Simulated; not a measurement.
**Preparing Cs2S (Pnma) as a host crystal**

Aim: the runs on the perfect crystal Cs2S (Pnma) that a defect calculation needs first.

Program: an electronic-structure code. Level of theory: plane-wave PAW DFT, LDA; relaxation of the host's cell and atoms, in the first sound run; inputs show where later runs differ. Results are calculated unless marked as measured.

## (1) The structure

The structure is orthorhombic, space group Pnma (No. 62). Conventional cell: a = 8.679 Å, b = 5.390 Å, c = 10.505 Å, α = 90.00°, β = 90.00°, γ = 90.00°. Nearest to Cs lie 5 S at 3.53 to 4.06 Å and 4 Cs at 4.07 Å. Nearest to Cs lie 4 S at 3.42 to 3.49 Å. S has 9 Cs at 3.42 to 4.06 Å nearest. Farther neighbours and most contacts between anions are not listed.

## (2) Host cell relaxation

Lattice and positions are set free, within the symmetry that the program keeps.

cell/input.yaml

```yaml
crystal:
  lattice:
    - [8.6788909, 0.0, 0.0]
    - [0.0, 5.3896224, 0.0]
    - [0.0, 0.0, 10.505261]
  atoms:
    - { symbol: Cs, position: [0.47579376, 0.75, 0.32887612] }
    - { symbol: Cs, position: [0.52420624, 0.25, 0.67112388] }
    - { symbol: Cs, position: [0.97579376, 0.75, 0.17112388] }
    - { symbol: Cs, position: [0.02420624, 0.25, 0.82887612] }
    - { symbol: Cs, position: [0.35515434, 0.75, 0.92590942] }
    - { symbol: Cs, position: [0.64484566, 0.25, 0.07409058] }
    - { symbol: Cs, position: [0.85515434, 0.75, 0.57409058] }
    - { symbol: Cs, position: [0.14484566, 0.25, 0.42590942] }
    - { symbol: S, position: [0.25470159, 0.75, 0.61089072] }
    - { symbol: S, position: [0.74529841, 0.25, 0.38910928] }
    - { symbol: S, position: [0.75470159, 0.75, 0.88910928] }
    - { symbol: S, position: [0.24529841, 0.25, 0.11089072] }
basis:
  ecutwfc: 420
  xc_grid: 2
hamiltonian:
  xc: lda
kpoints:
  mp_grid: { grid: [4, 5, 3] }
scf:
  occupations: { method: fixed }
  max_iter: 100
relax:
  f_tol: 0.005
  max_steps: 60
  cell: {}
output:
  forces: true
  stress: true
checkpoint:
  write: "../cell.run"
  compress: false
  write_wavefunctions: false
  write_every: 100000
```

On the command line:

```sh
$ dft run input.yaml --threads 4 --pin off --max-ram 7536MiB --backend cpu --events-out ev --progress --plain --runs-dir out
```

Numbers of over 12 decimals in the logs are rounded to 6 here.

Output:

```text
[... repeated set-up lines and file paths are left out, and long positions are rounded to six places ...]
Engine: dft, x86_64-unknown-linux-gnu
Pseudopotentials: kind: paw
Pseudopotential: Cs, paw, valence charge 9, recommended cutoff 420 eV (normal), Cs.paw
Pseudopotential: S, paw, valence charge 6, recommended cutoff 420 eV (normal), S.paw
Functional definition: SPW92
  exchange = slater_x
  correlation = pw_c
Crystal: 12 atoms, lattice volume = 491.394 Å³
Basis set: ecut = 420 eV, 9569 PW (Γ), exchange–correlation on 120×80×144 points (8 copies of the dense FFT grid, shifted against one another)
Bands: 60, of which v1, the nominal top of the filled ones, is band 48 counted from 1 (47 counted from 0)
Symmetry: 8 space group operations
Space group: Pnma (ITA 62), of the structure as read, at distance tolerance 7.9e-5 Å
k-points: 18 of 60
Non-local potential: Cs, projectors of the file, l = 0: 3, l = 1: 2, l = 2: 2, l = 3: 2
Non-local potential: S, projectors of the file, l = 0: 2, l = 1: 2, l = 2: 2
PAW form: soft (Blöchl's): semilocal exchange-correlation on the pseudo side does not see the compensation charge
PAW frozen core: Cs, regenerated for the run's functional, and the local potential with it (the file was generated under x = pbe(κ = 0.804, μ = 0.219515), c = pbe(β = 0.066725))
PAW frozen core: S, regenerated for the run's functional, and the local potential with it (the file was generated under x = pbe(κ = 0.804, μ = 0.219515), c = pbe(β = 0.066725))
PAW one-centre angular grid: Cs, 194 points (default); XC on 64 Gauss nodes
PAW one-centre angular grid: S, 110 points (default); XC on 64 Gauss nodes
Initial density: superposition of atomic densities (neutral atoms: chi_scale 0, normalization atom), corrected by the library's trained network
Initial wavefunctions: pseudopotential atomic-orbital guess
Functional: x = slater, c = lda
SCF iter   1: F=—  HF=-47530.293330 eV  |F-HF|=—  |Δ(HF+E_count)|=         —  Δρ=4.73e-3  dr2=2.07e-1  ethr=1.77e-3  ⟨swp⟩=6.9  Hψ=4175  notcnv=0  defer=161
preconditioner: auto → Resta (q_TF=auto, 2.078 Å⁻¹)  ε∞=3.4  [insulator: Δε(μ)=1.740 eV  Ē_g=9.734 eV  n_scr=72 (ndim 8)  ℏωp=15.0 eV  f_vac=0.005  ε∞_Penn≈3.4]
SCF iter   2: F=—  HF=-47530.246359 eV  |F-HF|=—  |Δ(HF+E_count)|=   4.70e-2  Δρ=2.14e-3  dr2=1.77e-2  ethr=2.16e-4  ⟨swp⟩=2.3  Hψ=1568  notcnv=0  defer=178
SCF iter   3: F=—  HF=-47530.242627 eV  |F-HF|=—  |Δ(HF+E_count)|=   3.73e-3  Δρ=8.48e-4  dr2=4.13e-3  ethr=1.84e-5  ⟨swp⟩=2.7  Hψ=1501  notcnv=0  defer=126
automatic band count: iteration 3 solves 57 bands in place of 60: the levels show a gap, and the empty bands left out lie too high to hold charge; the band table lists the bands solved (type scf.n_extra_bands for more)
SCF iter   4: F=—  HF=-47530.241914 eV  |F-HF|=—  |Δ(HF+E_count)|=   7.13e-4  Δρ=1.08e-4  dr2=7.87e-5  ethr=4.30e-6  ⟨swp⟩=2.1  Hψ=1472  notcnv=0  defer=126
SCF iter   5: F=—  HF=-47530.241923 eV  |F-HF|=—  |Δ(HF+E_count)|=   9.02e-6  Δρ=2.63e-5  dr2=4.12e-6  ethr=8.20e-8  ⟨swp⟩=2.6  Hψ=1868  notcnv=0  defer=117
SCF iter   6: F=-47530.241926 eV  HF=-47530.241926 eV  |F-HF|=3.71e-8  |Δ(HF+E_count)|=   2.86e-6  Δρ=3.66e-6  dr2=9.02e-8  ethr=1.04e-10  ⟨swp⟩=3.3  Hψ=4651  notcnv=0
SCF 1 converged in 6 iterations: F = -47530.241926 eV  dr2 = 9.02e-8
  greatest PAW one-centre occupation: 0.929 electrons in one spin orbital (limit 2), on the Cs atom at site 7 (counted from 0), in its partial waves of l = 0
relax step   1: F+E_penalty+E_count = -47530.24192554 eV  Δ(F+E_penalty+E_count) = +0.000e0 eV  max|allowed force component| = 7.730e-2 eV/Å  Δτ_max = 0.0000 Å  P = -1.968 GPa  Ω = 491.394 Å³  (6 SCF iters, dr2 threshold 1.00e-7 eV, accepted)
[... the SCF cycles and remarks between the steps are left out from here to the last step ...]
relax step   2: F+E_penalty+E_count = -47530.53408868 eV  Δ(F+E_penalty+E_count) = -2.922e-1 eV  max|allowed force component| = 2.590e-2 eV/Å  Δτ_max = 0.0255 Å  P = -1.049 GPa  Ω = 461.598 Å³  energy of the carried Pulay correction = +3.092e-4 eV  (5 SCF iters, dr2 threshold 1.20e-6 eV, accepted)
relax step   3: F+E_penalty+E_count = -47530.62629716 eV  Δ(F+E_penalty+E_count) = -9.221e-2 eV  max|allowed force component| = 3.690e-2 eV/Å  Δτ_max = 0.0434 Å  P = +0.315 GPa  Ω = 428.337 Å³  energy of the carried Pulay correction = +6.782e-4 eV  (5 SCF iters, dr2 threshold 1.20e-6 eV, accepted)
relax step   4: F+E_penalty+E_count = -47530.63663883 eV  Δ(F+E_penalty+E_count) = -1.034e-2 eV  max|allowed force component| = 1.666e-2 eV/Å  Δτ_max = 0.0195 Å  P = -0.023 GPa  Ω = 434.092 Å³  energy of the carried Pulay correction = +6.124e-4 eV  (5 SCF iters, dr2 threshold 4.54e-7 eV, accepted)
relax step   5: F+E_penalty+E_count = -47530.63875976 eV  Δ(F+E_penalty+E_count) = -2.121e-3 eV  max|allowed force component| = 8.630e-3 eV/Å  Δτ_max = 0.0302 Å  P = +0.004 GPa  Ω = 431.858 Å³  energy of the carried Pulay correction = +6.379e-4 eV  (6 SCF iters, dr2 threshold 1.73e-8 eV, accepted)
relax step   6: F+E_penalty+E_count = -47530.63910401 eV  Δ(F+E_penalty+E_count) = -3.442e-4 eV  max|allowed force component| = 2.511e-3 eV/Å  Δτ_max = 0.0114 Å  P = +0.003 GPa  Ω = 432.115 Å³  energy of the carried Pulay correction = +6.349e-4 eV  (6 SCF iters, dr2 threshold 4.65e-9 eV, accepted)
Basis set: ecut = 420 eV, 8471 PW (Γ), exchange–correlation on 120×72×144 points (8 copies of the dense FFT grid, shifted against one another)
Initial wavefunctions: pseudopotential atomic-orbital guess (no wavefunctions were taken with the density)
iter 1 solved again at ethr=2.08e-7 eV; its pass at ethr=3.10e-3 eV (dr2=1.99e-4 eV) is discarded
SCF iter   1: F=—  HF=-47530.638336 eV  |F-HF|=—  |Δ(HF+E_count)|=         —  Δρ=3.64e-5  dr2=5.69e-7  ethr=2.08e-7  ⟨swp⟩=4.7  Hψ=7159  notcnv=0  defer=180
SCF iter   2: F=—  HF=-47530.638399 eV  |F-HF|=—  |Δ(HF+E_count)|=   6.31e-5  Δρ=1.89e-5  dr2=1.55e-7  ethr=5.93e-10  ⟨swp⟩=2.2  Hψ=1840  notcnv=0  defer=179
SCF iter   3: F=—  HF=-47530.638399 eV  |F-HF|=—  |Δ(HF+E_count)|=   2.75e-7  Δρ=5.07e-7  dr2=9.92e-10  ethr=1.61e-10  ⟨swp⟩=1.0  Hψ=983  notcnv=0  defer=179
SCF iter   4: F=-47530.638399 eV  HF=-47530.638399 eV  |F-HF|=3.64e-11  |Δ(HF+E_count)|=  2.47e-10  Δρ=1.85e-7  dr2=8.46e-11  ethr=1.00e-12  ⟨swp⟩=6.1  Hψ=4471  notcnv=0
SCF 7 converged in 4 iterations: F = -47530.638399 eV  dr2 = 8.46e-11
relax step   7: F+E_penalty+E_count = -47530.63839927 eV  Δ(F+E_penalty+E_count) = +7.047e-4 eV  max|allowed force component| = 2.507e-3 eV/Å  Δτ_max = 0.0000 Å  P = +0.005 GPa  Ω = 432.115 Å³  stress off target by 1.37e-2 GPa  SCF on the basis re-selected at this cell (its energy is not comparable with the rows above)  (4 SCF iters)
basis re-selected at this cell: Δ(F+E_penalty+E_count) = +7.047e-4 eV, ΔP = +0.001 GPa vs the last step (what re-selecting the basis moved, of the pressure what is left beyond the Pulay correction that the steps carried, after the strain that the cell walked [...]
SCF converged after 4 iterations
Free energy (F): -47530.638399 eV
Harris-Foulkes:  -47530.638399 eV  (|F-HF|=3.64e-11)
Internal energy: -47530.638399 eV  (E = F + TS)
E sigma→0 (E₀):  -47530.638399 eV
Fermi energy:    5.743066 eV
--- Per-component energies (eV) ---
  E_band       = -271.253577
  E_kinetic    = 1580.870602
  E_local      = -1995.112430  (includes V_loc(G=0)·N_el)
  E_nonlocal   = 378.766486
  E_hartree    = 674.613149
  E_xc         = -1777.851323
  E_vxc        = -1377.542478  (∫ρ·V_xc dr)
  E_paw        = -41498.618030  (= ΣΔE_a)
  E_vpaw       = -207.462383  (= ΣTr[D̂ρ^β])
  E_aug_tail   = -0.000004  (compensation charges beyond the density's cutoff)
  E_ewald      = -4896.084089
  E_core_change = 2.777240  (= ΣΔE_core)
  E_smearing   = -0.000000  (= −TS)
  E_closure    = 0.000000  (closes the sum)
  Σ components = -47530.638399   (vs F -47530.638399, Δ=0.00e0)
--- Forces (eV/Å), atoms counted from 1 ---
  atom   1  Cs     0.00090341     0.00000000     0.00181319
  atom   2  Cs    -0.00090341    -0.00000000    -0.00181319
  atom   3  Cs     0.00090341    -0.00000000    -0.00181319
  atom   4  Cs    -0.00090341     0.00000000     0.00181319
  atom   5  Cs     0.00139692     0.00000000     0.00130081
  atom   6  Cs    -0.00139692    -0.00000000    -0.00130081
  atom   7  Cs     0.00139692     0.00000000    -0.00130081
  atom   8  Cs    -0.00139692    -0.00000000     0.00130081
  atom   9  S      0.00250728    -0.00000000    -0.00066530
  atom  10  S     -0.00250728     0.00000000     0.00066530
  atom  11  S      0.00250728    -0.00000000     0.00066530
  atom  12  S     -0.00250728     0.00000000    -0.00066530
  max |Σ_I F_I| component: 1.79e-18 eV/Å
--- Stress (GPa, compression-positive) ---
       -0.002672       0.000000       0.000000
        0.000000       0.002689       0.000000
        0.000000       0.000000       0.013668
  P = ⅓ Tr σ = 0.0046 GPa (0.046 kbar)
--- Relaxed structure (6 steps of the walk, 6 accepted, 1 SCFs on fresh bases) ---
  F+E_penalty+E_count = -47530.63839927 eV   max|allowed force component| = 2.507e-3 eV/Å   (the final SCF, on the basis selected at the relaxed cell)
  cell:  # Å, volume = 432.1149 Å³
    - [8.242821, 0, 0]
    - [0, 5.186289, 0]
    - [0, 0, 10.108033]
  atoms:
    - { symbol: Cs, position: [0.470548, 0.750000, 0.324825] }
    - { symbol: Cs, position: [0.529452, 0.250000, 0.675175] }
    - { symbol: Cs, position: [0.970548, 0.750000, 0.175175] }
    - { symbol: Cs, position: [0.029452, 0.250000, 0.824825] }
    - { symbol: Cs, position: [0.353615, 0.750000, 0.927679] }
    - { symbol: Cs, position: [0.646385, 0.250000, 0.072321] }
    - { symbol: Cs, position: [0.853615, 0.750000, 0.572321] }
    - { symbol: Cs, position: [0.146385, 0.250000, 0.427679] }
    - { symbol: S, position: [0.257889, 0.750000, 0.612392] }
    - { symbol: S, position: [0.742111, 0.250000, 0.387608] }
    - { symbol: S, position: [0.757889, 0.750000, 0.887608] }
    - { symbol: S, position: [0.242111, 0.250000, 0.112392] }
```

The job ended after 33 s (4 threads of Intel Xeon Platinum 8488C (Sapphire Rapids), shared host; peak memory 1.3 GiB).

Step by step:

| step | energy less that of the first step (eV) | largest force component (eV/Å) | pressure (GPa) | volume (Å³) |
| --- | --- | --- | --- | --- |
| 1 | 0.0000 | 0.0773 | -1.97 | 491.39 |
| 2 | -0.2922 | 0.0259 | -1.05 | 461.60 |
| 3 | -0.3844 | 0.0369 | 0.32 | 428.34 |
| 4 | -0.3947 | 0.0167 | -0.02 | 434.09 |
| 5 | -0.3968 | 0.0086 | 0.00 | 431.86 |
| 6 | -0.3972 | 0.0025 | 0.00 | 432.11 |
| 7* | -0.3965 | 0.0025 | 0.00 | 432.11 |

Relaxation steps marked * repeat the geometry before them on a plane-wave basis chosen anew for their cell, so energy and pressure can jump there.

The run keeps the 8 symmetry operations that it works with, so distortions that break them were not tested.

| conventional cell, symmetrised | before | after | change |
| --- | --- | --- | --- |
| a (Å) | 8.679 | 8.243 | -5.0 % |
| b (Å) | 5.390 | 5.186 | -3.8 % |
| c (Å) | 10.505 | 10.108 | -3.8 % |
| volume (Å³/atom) | 40.95 | 36.01 | -12.1 % |

The atoms that moved most (Å, as changes of fractional coordinates times the final cell):

| atom | dx | dy | dz | length |
| --- | --- | --- | --- | --- |
| Cs1 | -0.043 | 0.000 | -0.041 | 0.060 |
| Cs2 | 0.043 | 0.000 | 0.041 | 0.060 |
| Cs3 | -0.043 | 0.000 | 0.041 | 0.060 |
| Cs4 | 0.043 | 0.000 | -0.041 | 0.060 |
| S11 | 0.026 | 0.000 | -0.015 | 0.030 |
| S9 | 0.026 | 0.000 | 0.015 | 0.030 |
| S10 | -0.026 | 0.000 | -0.015 | 0.030 |
| S12 | -0.026 | 0.000 | 0.015 | 0.030 |

This step gave:

| Item | Value |
| --- | --- |
| pressure | 0.004562 GPa |

The relaxation ends with a largest force component of 0.0025 eV/Å and a pressure of 0.00 GPa.

(Part 1 of 3 ends here.)

[Logs are printed without paths, hosts, clocks, repeated set-up lines and the standing remarks that a program may print on its own settings, such as how far it seeks lower states.]

[Hosts, paths, dates, database ids (printed as entryN), source tags and the programs' standing remarks are cut or masked in the printed files.]

[Runs of the host that timed out are not shown.]

[For some hosts the program warned that the k-mesh of the response run may be too coarse for force constants and the static dielectric constant; such warnings are not always shown.]

[The program warned that the k-mesh of a response run behind this text may be too coarse: force constants, and the static dielectric constant and all else formed from them, are not shown converged.]
